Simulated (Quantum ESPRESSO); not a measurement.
# Magnetic state of SrMn2As2 from several starts, part 2 of 2

Does SrMn2As2 prefer parallel or opposed moments, or none?

Quantum ESPRESSO 7.5; LDA; plane waves with GBRV 1.5 LDA potentials, no spin-orbit coupling.

So far, absolute magnetization (μB): step 2 (run 1 (ferro ++)) 5.85; step 3 (antiferromagnetic, Kohn–Sham states 34, start moments [0.0 …) 7.12.

## 4. Start 3: antiferro q=(0,0,1/2) +−−+

This order needs a doubled cell of 10 atoms. The wavevector q is in fractions of the reciprocal vectors of the crystal's primitive cell, as the cells of these inputs are built from it; moments change sign between cells as cos(2π q·R).

Input file pw.in:

```
&CONTROL
  calculation = 'scf'
  prefix = 'pwscf'
  outdir = './tmp'
  pseudo_dir = './pseudo'
  disk_io = 'nowf'
/
&SYSTEM
  ibrav = 0
  nat = 10
  ntyp = 4
  ecutwfc = 40
  ecutrho = 280
  nbnd = 64
  occupations = 'smearing'
  smearing = 'fd'
  degauss = 0.00734986
  nspin = 2
  starting_magnetization(1) = 0
  starting_magnetization(2) = 0.2333
  starting_magnetization(3) = -0.2333
  starting_magnetization(4) = 0
/
&ELECTRONS
  conv_thr = 2d-08
  electron_maxstep = 150
  mixing_beta = 0.3
/
ATOMIC_SPECIES
Sr     87.6200 sr_lda_v1.uspp.F.UPF
Mn1    54.9380 mn_lda_v1.5.uspp.F.UPF
Mn2    54.9380 mn_lda_v1.5.uspp.F.UPF
As     74.9216 as_lda_v1.uspp.F.UPF
CELL_PARAMETERS angstrom
   4.0763099881    0.0000000000    0.0000000000
  -2.0381549941    3.5301880034    0.0000000000
   0.0000000000    0.0000000000   14.7029340000
ATOMIC_POSITIONS crystal
Sr      0.0000000000    0.0000000000    0.0000000000
Sr      0.0000000000    0.0000000000    0.5000000000
Mn1     0.6666666700    0.3333333300    0.1938415000
Mn2     0.6666666700    0.3333333300    0.6938415000
Mn2     0.3333333300    0.6666666700    0.3061585000
Mn1     0.3333333300    0.6666666700    0.8061585000
As      0.6666666700    0.3333333300    0.3589785000
As      0.6666666700    0.3333333300    0.8589785000
As      0.3333333300    0.6666666700    0.1410215000
As      0.3333333300    0.6666666700    0.6410215000
K_POINTS automatic
8 8 2 0 0 0
```

Launch:

```bash
$ OMP_NUM_THREADS=1 mpirun -n 4 pw.x -nk 4 -in pw.in > pw.out
```

Log:

```text
     [... lines left out ...]
Program PWSCF v.7.5 starts
     [... lines left out ...]
     number of atoms/cell      =           10
     [... lines left out ...]
     number of electrons       =       100.00
     number of Kohn-Sham states=           64
     kinetic-energy cutoff     =      40.0000  Ry
     charge density cutoff     =     280.0000  Ry
     scf convergence threshold =      2.0E-08
     [... lines left out ...]
     12 Sym. Ops., with inversion, found
     [... lines left out ...]
     number of k points=    20  Fermi-Dirac smearing, width (Ry)=  0.0073
     [... lines left out ...]
     iteration # 17     ecut=    40.00 Ry     beta= 0.30
     [... lines left out ...]
     Magnetic moment per site  (integrated on atomic sphere of radius R)
     atom   1 (R=0.317)  charge=  8.1422  magn=  0.0027
     atom   2 (R=0.317)  charge=  8.1421  magn= -0.0027
     atom   3 (R=0.246)  charge= 13.0934  magn=  3.1166
     atom   4 (R=0.246)  charge= 13.0934  magn= -3.1166
     atom   5 (R=0.246)  charge= 13.0934  magn= -3.1166
     atom   6 (R=0.246)  charge= 13.0934  magn=  3.1166
     atom   7 (R=0.246)  charge=  2.7323  magn=  0.0120
     atom   8 (R=0.246)  charge=  2.7323  magn= -0.0120
     atom   9 (R=0.246)  charge=  2.7323  magn= -0.0120
     atom  10 (R=0.246)  charge=  2.7323  magn=  0.0120
     [... lines left out ...]
     the Fermi energy is     9.4289 ev
!    total energy              =   -1144.72086207 Ry
     estimated scf accuracy    <          4.8E-09 Ry
     smearing contrib. (-TS)   =      -0.01353494 Ry
     [... lines left out ...]
     total magnetization       =    -0.00 Bohr mag/cell
     absolute magnetization    =    14.24 Bohr mag/cell
     convergence has been achieved in  17 iterations
```

Wall time 4.4 min (4 MPI ranks of Arm Neoverse N1, shared host); peak memory 1.2 GiB; 18 min of CPU time.

Spin moment in the atom's sphere by atom:

| atom | spin moment in the atom's sphere (μB) |
| --- | --- |
| Sr1 | 0.00 |
| Sr2 | 0.00 |
| Mn3 | 3.12 |
| Mn4 | -3.12 |
| Mn5 | -3.12 |
| Mn6 | 3.12 |
| As7 | 0.01 |
| As8 | -0.01 |
| As9 | -0.01 |
| As10 | 0.01 |

Numbers from this step:

```yaml
smearing_term_ts: 0.1842 eV
magnetization: 0 μB
absolute_magnetization: 14.24 μB
final_state: antiferromagnetic
```

## 5. Start 4: no spin polarisation

Input file pw.in:

```
&CONTROL
  calculation = 'scf'
  prefix = 'pwscf'
  outdir = './tmp'
  pseudo_dir = './pseudo'
  disk_io = 'nowf'
/
&SYSTEM
  ibrav = 0
  nat = 5
  ntyp = 3
  ecutwfc = 40
  ecutrho = 280
  nbnd = 34
  occupations = 'smearing'
  smearing = 'fd'
  degauss = 0.00734986
/
&ELECTRONS
  conv_thr = 1d-08
  electron_maxstep = 150
  mixing_beta = 0.3
/
ATOMIC_SPECIES
Sr     87.6200 sr_lda_v1.uspp.F.UPF
Mn     54.9380 mn_lda_v1.5.uspp.F.UPF
As     74.9216 as_lda_v1.uspp.F.UPF
CELL_PARAMETERS angstrom
   4.0763099881    0.0000000000    0.0000000000
  -2.0381549941    3.5301880034    0.0000000000
   0.0000000000    0.0000000000    7.3514670000
ATOMIC_POSITIONS crystal
Sr      0.0000000000    0.0000000000    0.0000000000
Mn      0.6666666700    0.3333333300    0.3876830000
Mn      0.3333333300    0.6666666700    0.6123170000
As      0.6666666700    0.3333333300    0.7179570000
As      0.3333333300    0.6666666700    0.2820430000
K_POINTS automatic
8 8 4 0 0 0
```

Log:

```text
     [... lines left out ...]
Program PWSCF v.7.5 starts
     [... lines left out ...]
     number of atoms/cell      =            5
     [... lines left out ...]
     number of electrons       =        50.00
     number of Kohn-Sham states=           34
     kinetic-energy cutoff     =      40.0000  Ry
     charge density cutoff     =     280.0000  Ry
     scf convergence threshold =      1.0E-08
     [... lines left out ...]
     12 Sym. Ops., with inversion, found
     [... lines left out ...]
     number of k points=    35  Fermi-Dirac smearing, width (Ry)=  0.0073
     [... lines left out ...]
     iteration # 12     ecut=    40.00 Ry     beta= 0.30
     [... lines left out ...]
     the Fermi energy is     9.1419 ev
!    total energy              =    -572.27888401 Ry
     estimated scf accuracy    <          8.0E-09 Ry
     smearing contrib. (-TS)   =      -0.02111695 Ry
     [... lines left out ...]
     convergence has been achieved in  12 iterations
```

Wall time 37 s (4 MPI ranks); peak memory 0.51 GiB; 2.5 min of CPU time.

Numbers from this step:

| Item | Value |
| --- | --- |
| smearing term TS | 0.2873 eV |
| final state | non-magnetic (no spin polarisation) |

## 6. Ranking

An order is kept where moments of 0.15 μB or more survive with the typed signs; meshes match where a doubled cell samples the same k points as the first cell.

Orders:

| start | final state | typed order kept | energy over the lowest (meV a seeded atom) | largest site moment (μB) | net moment (μB a cell of the first run) | mesh matched | CPU time (s) |
| --- | --- | --- | --- | --- | --- | --- | --- |
| ferro ++ | ferromagnetic | yes | 192.4 | 2.548 | 5.346 | yes | 337.6 |
| antiferro +- | antiferromagnetic | yes | 0 | 3.112 | 0 | yes | 336.9 |
| antiferro q=(0,0,1/2) +--+ | antiferromagnetic | yes | 9.561 | 3.117 | 0 | yes | 1062 |
| no spin polarisation | non-magnetic | - | 564.3 | 0 | 0 | yes | 148.3 |

## 7. Outcome

| Quantity | Value |
| --- | --- |
| lowest state found | antiferromagnetic (from antiferro +-) |
| largest site moment | 3.11 μB |
| next state with moments | antiferromagnetic, 9.56 meV a seeded atom higher |
| state without moments | 564 meV a seeded atom higher |

What this shows: Only these 4 starts were compared; other wavevectors, canted and longer-period orders were not. A computed site moment is spin alone and hangs on the region that is counted: the program's spheres do not touch and miss the tail of the moment. Measured moments hold any orbital part as well, and belong to the order of the sample, which need not be the order of this run. Energies are free energies at an electronic temperature of 1160 K, which lowers moments and differences where the moments are itinerant.

Calculation against experiment:

| quantity | measured | in the sphere |
| --- | --- | --- |
| moment (Mn) (μB) | 3.6 | 3.11 (-13.6 %) |

Measured values from arxiv:1605.02052 (2016).

Verdict: The moment is off by -13.6 %. No cell relaxation is part of this session.

[Logs and program files are shortened in this print: banners, set-up blocks, solver, clock and traceback lines can be left out without a mark of their own.]

[Logs are printed without paths, hosts, clocks, repeated set-up lines and the standing remarks that a program may print on its own settings, such as how far it seeks lower states.]

[Hosts, paths, dates, database ids (printed as entryN), source tags and the programs' standing remarks are cut or masked in the printed files.]

[Where a cell is said to come from a database of computed structures, the database is the Materials Project.]
